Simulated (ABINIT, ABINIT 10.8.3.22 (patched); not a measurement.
**AlAs (F-43m): Bethe-Salpeter spectra with ABINIT**

Wanted: excitons and ε₂ of AlAs (F-43m), with cost.

Main program and level: ABINIT 10.8.3.22 (patched build); LDA and many-body steps on it, plane waves.

Most raw output is cut from this account.

**1. The starting structure**

It takes space group F-43m (No. 216, cubic). Conventional cell: a = 5.661 Å, b = 5.661 Å, c = 5.661 Å, α = 90.00°, β = 90.00°, γ = 90.00°. Nearest to Al lie 4 As at 2.45 Å. Nearest to As lie 4 Al at 2.45 Å. Farther neighbours are not listed.

The cell and positions come from the Crystallography Open Database and are kept as given unless a step says otherwise.

**2. Empty states on the mesh, 4×4×4 mesh, 35 bands**

This step: ABINIT 10.8.3.22 (patched build); DFT, LDA, plane waves, norm-conserving pseudopotentials.

The sums over transitions need many empty states on a uniform mesh; this step solves for them.

Contents of run.abi:

```
acell 3*1.0 Angstrom
rprim 
  -0.000000000000 2.830400000000 2.830400000000
  2.830400000000 0.000000000000 2.830400000000
  2.830400000000 2.830400000000 0.000000000000
ntypat 2
znucl 13 33
natom 2
typat 1 2
xred 
  0.000000000000 0.000000000000 0.000000000000
  0.250000000000 0.250000000000 0.250000000000
pp_dirpath "pseudos"
pseudos "Al.upf, As.upf"
ecut 34
ngkpt 4 4 4
nshiftk 1
shiftk 0 0 0
kptopt 1
chksymbreak 0
iscf -2
irdden 1
istwfk *1
nband 35
nbdbuf 4
tolwfr 1e-09
nstep 60
prtvol 0
indata_prefix "in"
outdata_prefix "out"
tmpdata_prefix "tmp"
```

Run with:

```bash
$ abinit run.abi > log
```

The job ended after 32 s (1 MPI rank of Intel Xeon Platinum 8259CL at 2.50GHz (Skylake/Cascade Lake), shared host; peak memory 0.07 GiB).

This step gave:

```yaml
gap: 1.351 eV
k_of_the_valence_top: 0, 0, 0
k_of_the_conduction_bottom: 0.5, 0.5, 0
least_direct_gap: 1.835 eV
k_points_computed: 8
lowest_point_of_the_top_converged_band_above_the_valence_top: 26.70 eV
```

On this mesh the gap is 1.351 eV.

The density comes from a self-consistent run that is not shown.

**3. Screening, 4×4×4 mesh, 31 bands, screening to 98 eV**

The RPA dielectric matrix is built and inverted for each q.

This step: RPA screening on LDA, plane waves, norm-conserving pseudopotentials.

run.abi, as its differences from that of step 2:

```diff
@@ -20,10 +20,11 @@
 chksymbreak 0
-iscf -2
-irdden 1
 istwfk *1
-nband 35
-nbdbuf 4
-tolwfr 1e-09
-nstep 60
-prtvol 0
+occopt 1
+irdwfk 1
+optdriver 3
+nband 31
+ecuteps 3.6
+inclvkb 2
+awtr 1
+symchi 1
 indata_prefix "in"
```

Run with:

```bash
$ abinit run.abi > log
```

It took 21 s on 1 MPI rank; peak memory 0.16 GiB.

This step gave:

| Property | Result |
| --- | --- |
| ε∞ with local fields, on this mesh, along the program's q direction | 15.61 |
| the same without local fields | 17.53 |
| plasma frequency | 23.39 eV |
| plane waves in the screening matrix | 113 |

Local fields lower ε∞ by 11 %. On a Γ-centred mesh this coarse the value itself is usually too large, while a short band sum pulls it down.

**4. Self-energy, 4×4×4 mesh, 31 bands, screening to 98 eV**

The self-energy is evaluated for the states that the input lists, and the levels follow from it, in one-shot runs by the linearised quasiparticle equation.

This step: G0W0 on LDA, plane waves, norm-conserving pseudopotentials.

run.abi, as its differences from that of step 3:

```diff
@@ -23,8 +23,17 @@
 irdwfk 1
-optdriver 3
+optdriver 4
 nband 31
+gwcalctyp 0
+ecutsigx 34
+symsigma 1
+nkptgw 2
+kptgw 
+  0.0000000000 0.0000000000 0.0000000000
+  0.5000000000 0.5000000000 0.0000000000
+bdgw 
+  7 13
+  8 11
 ecuteps 3.6
-inclvkb 2
-awtr 1
-symchi 1
+irdscr 1
+ppmodel 1
 indata_prefix "in"
```

Run with:

```bash
$ abinit run.abi > log
```

The job ended after 8.1 s (1 MPI rank; peak memory 0.18 GiB).

Numbers from this step:

```yaml
g0w0_gap_on_the_points_computed: 2.182 eV
starting_gap_on_the_mesh: 1.351 eV
k_of_the_valence_top: 0, 0, 0
k_of_the_conduction_bottom: 0.5, 0.5, 0
least_direct_g0w0_gap_on_the_computed_points: 2.868 eV
```

The gap on the mesh goes from 1.35 eV to 2.18 eV, a correction of +0.83 eV.

The gap opens by 0.831 eV; the next steps shift the empty bands rigidly by 0.831 eV. The least direct G0W0 gap is 2.868 eV, so this shift leaves the direct transitions −0.20 eV off.

**5. Excitons**

Optical absorption needs the electron-hole interaction, solved here in a basis of vertical transitions on the mesh.

This step: Bethe-Salpeter equation on LDA with a scissors shift, plane waves, norm-conserving pseudopotentials.

run.abi, as its differences from that of step 4:

```diff
@@ -23,17 +23,17 @@
 irdwfk 1
-optdriver 4
-nband 31
-gwcalctyp 0
-ecutsigx 34
-symsigma 1
-nkptgw 2
-kptgw 
-  0.0000000000 0.0000000000 0.0000000000
-  0.5000000000 0.5000000000 0.0000000000
-bdgw 
-  7 13
-  8 11
+optdriver 99
+bs_calctype 1
+mbpt_sciss 0.831 eV
+bs_loband 7
+nband 13
+bs_exchange_term 1
+bs_coulomb_term 11
+bs_coupling 0
+bs_algorithm 1
+bs_freq_mesh 0 9 0.05 eV
+zcut 0.15 eV
 ecuteps 3.6
+ecutwfn 17
+inclvkb 2
 irdscr 1
-ppmodel 1
 indata_prefix "in"
```

Run with:

```bash
$ abinit run.abi > log
```

Wall time 89 s (1 MPI rank); peak memory 0.09 GiB.

This step gave:

```
direct gap of the transition levels                            : 2.666 eV
transitions in the window                                      : 768
first strong exciton (over a fiftieth of the strongest listed) : 2.491 eV
lowest state                                                   : 2.491 eV
binding of the lowest state below the direct gap               : 0.1753 eV
Coulomb term of one mesh cell                                  : 0.1837 eV
```

The binding is 0.95 times the screened Coulomb term of one mesh cell (0.18 eV), so it is not shown settled.

The lowest state lies at 2.491 eV, 0.175 eV under the direct gap.

Lines within 3 meV are set at the lowest of them, and the highest group, which the list may cut short, is left out. Lines of the exciton spectrum (strongest = 100):

| position (eV) | lines merged | oscillator strength, relative |
| --- | --- | --- |
| 2.490 | 3 | 80 |
| 3.429 | 1 | 68 |
| 3.440 | 2 | 100 |
| 3.459 | 1 | 0.1 |
| 3.466 | 2 | 3.3 |
| 3.492 | 2 | 15 |
| 3.592 | 2 | 30 |
| 3.620 | 1 | 11 |

The ε₂ has structure finer than the step of the table below, so its rows give means over 0.25 eV, whole bins alone (the curve runs from 0 to 9 eV). Peaks (eV: height): BSE 2.500: 24.5, 3.450: 60.2, 4.750: 45.1, 6.050: 14.1; no electron-hole interaction 2.650: 16.4, 3.750: 48.0, 4.950: 60.0, 6.200: 19.4; Kohn-Sham, no shift 1.850: 16.4, 2.950: 48.0, 4.100: 59.3, 5.400: 19.3.

Mean over the three Cartesian directions of q; broadening 0.15 eV; transition window only. Limits: finite bands, cutoff and mesh; exchange with frozen shells missing; no spin-orbit coupling; coarse k mesh; exciton not shown settled in the k mesh. The ε₂ by photon energy; means over each step:

| photon energy (eV) | BSE | no electron-hole interaction | Kohn-Sham, no shift |
| --- | --- | --- | --- |
| 0.25 | 0.0884 | 0.0613 | 0.141 |
| 0.50 | 0.184 | 0.127 | 0.302 |
| 0.75 | 0.296 | 0.200 | 0.514 |
| 1.00 | 0.438 | 0.289 | 0.848 |
| 1.25 | 0.637 | 0.405 | 1.52 |
| 1.50 | 0.946 | 0.569 | 3.62 |
| 1.75 | 1.51 | 0.830 | 12.1 |
| 2.00 | 2.89 | 1.33 | 9.48 |
| 2.25 | 8.46 | 2.68 | 5.22 |
| 2.50 | 20.4 | 8.71 | 8.70 |
| 2.75 | 9.87 | 12.5 | 28.5 |
| 3.00 | 9.28 | 5.59 | 39.2 |
| 3.25 | 27.1 | 6.74 | 15.2 |
| 3.50 | 51.0 | 19.4 | 14.3 |
| 3.75 | 21.5 | 42.8 | 21.4 |
| 4.00 | 12.4 | 20.6 | 44.8 |
| 4.25 | 17.2 | 13.4 | 46.4 |
| 4.50 | 29.9 | 17.6 | 17.3 |
| 4.75 | 40.9 | 35.5 | 8.30 |
| 5.00 | 22.5 | 53.4 | 10.6 |
| 5.25 | 8.38 | 24.7 | 14.9 |
| 5.50 | 5.97 | 9.45 | 14.8 |
| 5.75 | 8.07 | 9.51 | 5.35 |
| 6.00 | 12.4 | 12.8 | 2.75 |
| 6.25 | 8.13 | 17.2 | 2.05 |
| 6.50 | 3.41 | 7.50 | 2.18 |
| 6.75 | 2.09 | 3.28 | 3.43 |
| 7.00 | 1.64 | 2.21 | 1.99 |
| 7.25 | 1.99 | 1.97 | 1.48 |
| 7.50 | 2.82 | 3.20 | 2.27 |
| 7.75 | 1.59 | 2.57 | 2.95 |
| 8.00 | 1.39 | 1.46 | 2.57 |
| 8.25 | 2.04 | 2.02 | 2.26 |
| 8.50 | 2.78 | 2.66 | 3.43 |
| 8.75 | 2.33 | 2.95 | 2.88 |

**6. Triplet (no exchange term)**

run.abi, as its differences from that of step 5:

```diff
@@ -28,3 +28,3 @@
 nband 13
-bs_exchange_term 1
+bs_exchange_term 0
 bs_coulomb_term 11
@@ -32,3 +32,3 @@
 bs_algorithm 1
-bs_freq_mesh 0 9 0.05 eV
+bs_freq_mesh 0 7 0.05 eV
 zcut 0.15 eV
```

Run with:

```bash
$ abinit run.abi > log
```

The job ended after 79 s (1 MPI rank; peak memory 0.09 GiB).

The lowest triplet lies at 2.462 eV; without spin-orbit coupling triplets are dark, so no spectrum is read.

**7. Beyond Tamm-Dancoff**

run.abi, as its differences from that of step 6:

```diff
@@ -28,5 +28,5 @@
 nband 13
-bs_exchange_term 0
+bs_exchange_term 1
 bs_coulomb_term 11
-bs_coupling 0
+bs_coupling 1
 bs_algorithm 1
```

Run with:

```bash
$ abinit run.abi > log
```

It took 2.9 min on 1 MPI rank; peak memory 0.17 GiB.

Numbers from this step:

```
direct gap of the transition levels              : 2.666 eV
transitions in the window                        : 768
lowest state                                     : 2.49 eV
binding of the lowest state below the direct gap : 0.1758 eV
Coulomb term of one mesh cell                    : 0.1837 eV
```

The binding is 0.96 times the screened Coulomb term of one mesh cell (0.18 eV), so it is not shown settled.

The lowest state lies at 2.490 eV, 0.176 eV under the direct gap.

The ε₂ has structure finer than the step of the table below, so its rows give means over 0.2 eV, whole bins alone (the curve runs from 0 to 6.95 eV). Peaks (eV: height): BSE 2.50: 24.1, 3.45: 58.5, 4.75: 42.5, 6.05: 12.6; no electron-hole interaction 2.65: 16.4, 3.75: 48.0, 4.95: 60.0, 6.20: 19.4; Kohn-Sham, no shift 1.85: 16.4, 2.95: 48.0, 4.10: 59.3, 5.40: 19.3.

Mean over the three Cartesian directions of q; broadening 0.15 eV; transition window only. Limits: finite bands, cutoff and mesh; exchange with frozen shells missing; no spin-orbit coupling; coarse k mesh; exciton not shown settled in the k mesh. ε₂ against photon energy; means over each step:

| photon energy (eV) | BSE | no electron-hole interaction | Kohn-Sham, no shift |
| --- | --- | --- | --- |
| 0.2 | 0.0683 | 0.0488 | 0.111 |
| 0.4 | 0.140 | 0.0996 | 0.233 |
| 0.6 | 0.220 | 0.154 | 0.377 |
| 0.8 | 0.312 | 0.216 | 0.565 |
| 1.0 | 0.426 | 0.289 | 0.842 |
| 1.2 | 0.574 | 0.378 | 1.32 |
| 1.4 | 0.780 | 0.494 | 2.36 |
| 1.6 | 1.10 | 0.655 | 5.71 |
| 1.8 | 1.64 | 0.898 | 14.2 |
| 2.0 | 2.79 | 1.32 | 9.23 |
| 2.2 | 6.14 | 2.21 | 5.19 |
| 2.4 | 17.6 | 4.92 | 6.22 |
| 2.6 | 17.2 | 13.3 | 13.0 |
| 2.8 | 8.22 | 10.6 | 35.0 |
| 3.0 | 8.81 | 5.43 | 40.5 |
| 3.2 | 19.2 | 5.87 | 17.3 |
| 3.4 | 49.6 | 11.2 | 12.9 |
| 3.6 | 38.8 | 30.9 | 15.6 |
| 3.8 | 16.3 | 43.2 | 24.5 |
| 4.0 | 11.6 | 19.7 | 44.8 |
| 4.2 | 15.7 | 12.7 | 52.8 |
| 4.4 | 22.5 | 15.3 | 26.3 |
| 4.6 | 34.7 | 22.3 | 11.2 |
| 4.8 | 38.1 | 40.8 | 8.01 |
| 5.0 | 20.5 | 55.2 | 10.8 |
| 5.2 | 9.02 | 30.2 | 13.1 |
| 5.4 | 5.45 | 12.6 | 18.1 |
| 5.6 | 6.37 | 8.02 | 9.99 |
| 5.8 | 7.90 | 10.4 | 4.41 |
| 6.0 | 11.6 | 12.5 | 2.72 |
| 6.2 | 8.56 | 18.1 | 2.14 |
| 6.4 | 3.88 | 11.5 | 1.90 |
| 6.6 | 2.36 | 4.88 | 2.72 |
| 6.8 | 1.73 | 2.90 | 3.45 |

**8. RPA with local fields (no direct term)**

run.abi, as its differences from that of step 7:

```diff
@@ -29,6 +29,6 @@
 bs_exchange_term 1
-bs_coulomb_term 11
-bs_coupling 1
-bs_algorithm 1
-bs_freq_mesh 0 7 0.05 eV
+bs_coulomb_term 0
+bs_coupling 0
+bs_algorithm 2
+bs_freq_mesh 0 9 0.05 eV
 zcut 0.15 eV
@@ -38,2 +38,4 @@
 irdscr 1
+bs_haydock_niter 300
+bs_haydock_tol -0.02 0
 indata_prefix "in"
```

Run with:

```bash
$ abinit run.abi > log
```

Wall time 5 s (1 MPI rank); peak memory 0.09 GiB.

This step gave:

```yaml
direct_gap_of_the_transition_levels: 2.666 eV
transitions_in_the_window: 768
```

**9. Model screening**

run.abi, as its differences from that of step 8:

```diff
@@ -29,3 +29,3 @@
 bs_exchange_term 1
-bs_coulomb_term 0
+bs_coulomb_term 21
 bs_coupling 0
@@ -37,3 +37,4 @@
 inclvkb 2
-irdscr 1
+mdf_epsinf 15.61
+irdden 1
 bs_haydock_niter 300
```

Run with:

```bash
$ abinit run.abi > log
```

Elapsed: 86 s, on 1 MPI rank; peak memory 0.09 GiB.

This step gave:

```
direct gap of the transition levels : 2.666 eV
transitions in the window           : 768
Coulomb term of one mesh cell       : 0.1837 eV
```

**10. Empty states on the mesh, 4×4×4 mesh, 23 bands**

This step: DFT, LDA, plane waves, norm-conserving pseudopotentials.

Contents of run.abi:

```
acell 3*1.0 Angstrom
rprim 
  -0.000000000000 2.830400000000 2.830400000000
  2.830400000000 0.000000000000 2.830400000000
  2.830400000000 2.830400000000 0.000000000000
ntypat 2
znucl 13 33
natom 2
typat 1 2
xred 
  0.000000000000 0.000000000000 0.000000000000
  0.250000000000 0.250000000000 0.250000000000
pp_dirpath "pseudos"
pseudos "Al.upf, As.upf"
ecut 34
ngkpt 4 4 4
nshiftk 1
shiftk 0.11 0.21 0.31
kptopt 3
chksymbreak 0
iscf -2
irdden 1
istwfk *1
nband 23
nbdbuf 4
tolwfr 1e-09
nstep 60
prtvol 0
indata_prefix "in"
outdata_prefix "out"
tmpdata_prefix "tmp"
```

Run with:

```bash
$ abinit run.abi > log
```

It took 1.9 min on 1 MPI rank; peak memory 0.12 GiB.

Numbers from this step:

| Quantity | Value |
| --- | --- |
| gap | 1.510 eV |
| k of the valence top | 0.0275, 0.0525, 0.0775 |
| k of the conduction bottom | 0.0275, -0.4475, -0.4225 |
| least direct gap | 2.331 eV |
| k points computed | 64 |
| lowest point of the top converged band, above the valence top | 11.94 eV |

On this mesh the gap is 1.510 eV.

**11. Shifted k mesh (4×4×4)**

This step: Bethe-Salpeter equation on LDA with a scissors shift, plane waves, norm-conserving pseudopotentials.

run.abi, as its differences from that of step 10:

```diff
@@ -20,10 +20,23 @@
 chksymbreak 0
-iscf -2
+istwfk *1
+occopt 1
+irdwfk 1
+optdriver 99
+bs_calctype 1
+mbpt_sciss 0.831 eV
+bs_loband 7
+nband 13
+bs_exchange_term 1
+bs_coulomb_term 21
+bs_coupling 0
+bs_algorithm 2
+bs_freq_mesh 0 9 0.05 eV
+zcut 0.15 eV
+ecuteps 3
+ecutwfn 17
+inclvkb 2
+mdf_epsinf 15.61
 irdden 1
-istwfk *1
-nband 23
-nbdbuf 4
-tolwfr 1e-09
-nstep 60
-prtvol 0
+bs_haydock_niter 300
+bs_haydock_tol -0.02 0
 indata_prefix "in"
```

Run with:

```bash
$ abinit run.abi > log
```

Wall time 40 s (1 MPI rank); peak memory 0.3 GiB.

This step gave:

| Property | Result |
| --- | --- |
| direct gap of the transition levels | 3.162 eV |
| transitions in the window | 768 |
| Coulomb term of one mesh cell | 0.1837 eV |

Mean over the three Cartesian directions of q; broadening 0.15 eV; transition window only. Limits: finite bands, cutoff and mesh; exchange with frozen shells missing; no spin-orbit coupling; coarse k mesh; exciton not shown settled in the k mesh. Table of ε₂ by photon energy; read off at these points:

| photon energy (eV) | BSE | no electron-hole interaction | Kohn-Sham, no shift |
| --- | --- | --- | --- |
| 0.000 | 0 | 0 | 0 |
| 0.250 | 0.039 | 0.0312 | 0.0593 |
| 0.500 | 0.0798 | 0.0637 | 0.123 |
| 0.750 | 0.125 | 0.0989 | 0.195 |
| 1.000 | 0.176 | 0.139 | 0.285 |
| 1.250 | 0.239 | 0.185 | 0.405 |
| 1.500 | 0.319 | 0.242 | 0.582 |
| 1.750 | 0.426 | 0.315 | 0.890 |
| 2.000 | 0.583 | 0.415 | 1.62 |
| 2.250 | 0.840 | 0.562 | 4.63 |
| 2.500 | 1.35 | 0.808 | 5.21 |
| 2.750 | 2.83 | 1.33 | 6.12 |
| 3.000 | 8.35 | 3.14 | 17.4 |
| 3.250 | 6.25 | 6.27 | 23.3 |
| 3.500 | 12.4 | 5.00 | 14.7 |
| 3.750 | 27.6 | 12.0 | 17.1 |
| 3.850 | 28.0 | 18.7 | 18.9 |
| 4.000 | 21.7 | 22.8 | 26.9 |
| 4.050 | 18.9 | 23.4 | 30.4 |
| 4.250 | 17.5 | 16.5 | 39.5 |
| 4.500 | 20.1 | 16.3 | 24.0 |
| 4.750 | 31.5 | 21.6 | 14.8 |
| 4.850 | 33.1 | 28.3 | 13.9 |
| 5.000 | 26.5 | 38.0 | 12.4 |
| 5.050 | 23.3 | 39.9 | 11.8 |
| 5.250 | 16.1 | 28.7 | 10.8 |
| 5.500 | 10.9 | 16.7 | 11.0 |
| 5.750 | 8.84 | 13.4 | 8.61 |
| 6.000 | 8.29 | 11.0 | 5.33 |
| 6.250 | 8.89 | 11.0 | 4.29 |
| 6.500 | 6.70 | 9.70 | 3.91 |
| 6.750 | 4.75 | 5.89 | 3.25 |
| 7.000 | 3.55 | 4.62 | 3.93 |
| 7.250 | 3.29 | 3.99 | 3.50 |
| 7.500 | 3.01 | 3.30 | 3.43 |
| 7.750 | 3.52 | 3.76 | 3.27 |
| 8.000 | 3.25 | 3.70 | 2.98 |
| 8.250 | 3.46 | 3.53 | 2.29 |
| 8.500 | 3.29 | 3.50 | 1.93 |
| 8.750 | 3.13 | 3.10 | 2.01 |
| 9.000 | 2.44 | 2.51 | 1.68 |

(Continued in part 2 of 2.)

[Paths, hosts, dates, memory and timing lines, banners, echoed tables and standing remarks are left out of the program output.]

[Logs are printed without paths, hosts, clocks, repeated set-up lines and the standing remarks that a program may print on its own settings, such as how far it seeks lower states.]

[Runs of the session that timed out or met a known fault of the program may be left out.]

[Hosts, paths, dates, database ids (printed as entryN), source tags and the programs' standing remarks are cut or masked in the printed files.]

[G0W0 gaps are taken among the corrected bands and points alone; a level outside them can change the order at an edge.]

[Where the unnamed code stands beside ABINIT at settings called matched, ABINIT's density can come from a denser mesh and the files from another edition; pairs whose starting gaps differed by over 0.03 eV were left out, so agreement reads better than it is.]
